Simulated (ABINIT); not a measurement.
Planning a run of ABINIT 10.8.3 on CsBr (Pm-3m). The input:

```
acell 3*1.0 Angstrom
rprim 
  4.286000000000 0.000000000000 0.000000000000
  0.000000000000 4.286000000000 0.000000000000
  0.000000000000 0.000000000000 4.286000000000
ntypat 2
znucl 55 35
natom 2
typat 1 2
xred 
  0.000000000000 0.000000000000 0.000000000000
  0.500000000000 0.500000000000 0.500000000000
pp_dirpath "pseudos"
pseudos "Cs.upf, Br.upf"
ecut 19
nspinor 2
ngkpt 2 2 2
nshiftk 1
shiftk 0 0 0
kptopt 1
chksymbreak 0
iscf -2
irdden 1
istwfk *1
nband 100
nbdbuf 8
tolwfr 1e-09
nstep 60
prtvol 0
indata_prefix "in"
outdata_prefix "out"
tmpdata_prefix "tmp"
```

The database entry behind the starting cell differs from later determinations by our own check (0.1 to 0.3 % short, probably kX units), so it need not match the best structure at ambient conditions.

```sh
OMP_NUM_THREADS=1 mpirun -n 4 abinit run.abi > log
```

How long will it take on 4 MPI ranks of Arm Neoverse V2, shared host, and how much memory?

It took 18 s; on shared hardware allow 9 s to 36 s. Peak host memory was 0.29 GiB.

[Paths, hosts, dates, memory and timing lines, banners, echoed tables and standing remarks are left out of the program output.]

[Logs are printed without paths, hosts, clocks, repeated set-up lines and the standing remarks that a program may print on its own settings, such as how far it seeks lower states.]

[Runs of the session that timed out or met a known fault of the program may be left out.]

[Hosts, paths, dates, database ids (printed as entryN), source tags and the programs' standing remarks are cut or masked in the printed files.]

[G0W0 gaps are taken among the corrected bands and points alone; a level outside them can change the order at an edge.]

[Where the unnamed code stands beside ABINIT at settings called matched, ABINIT's density can come from a denser mesh and the files from another edition; pairs whose starting gaps differed by over 0.03 eV were left out, so agreement reads better than it is.]
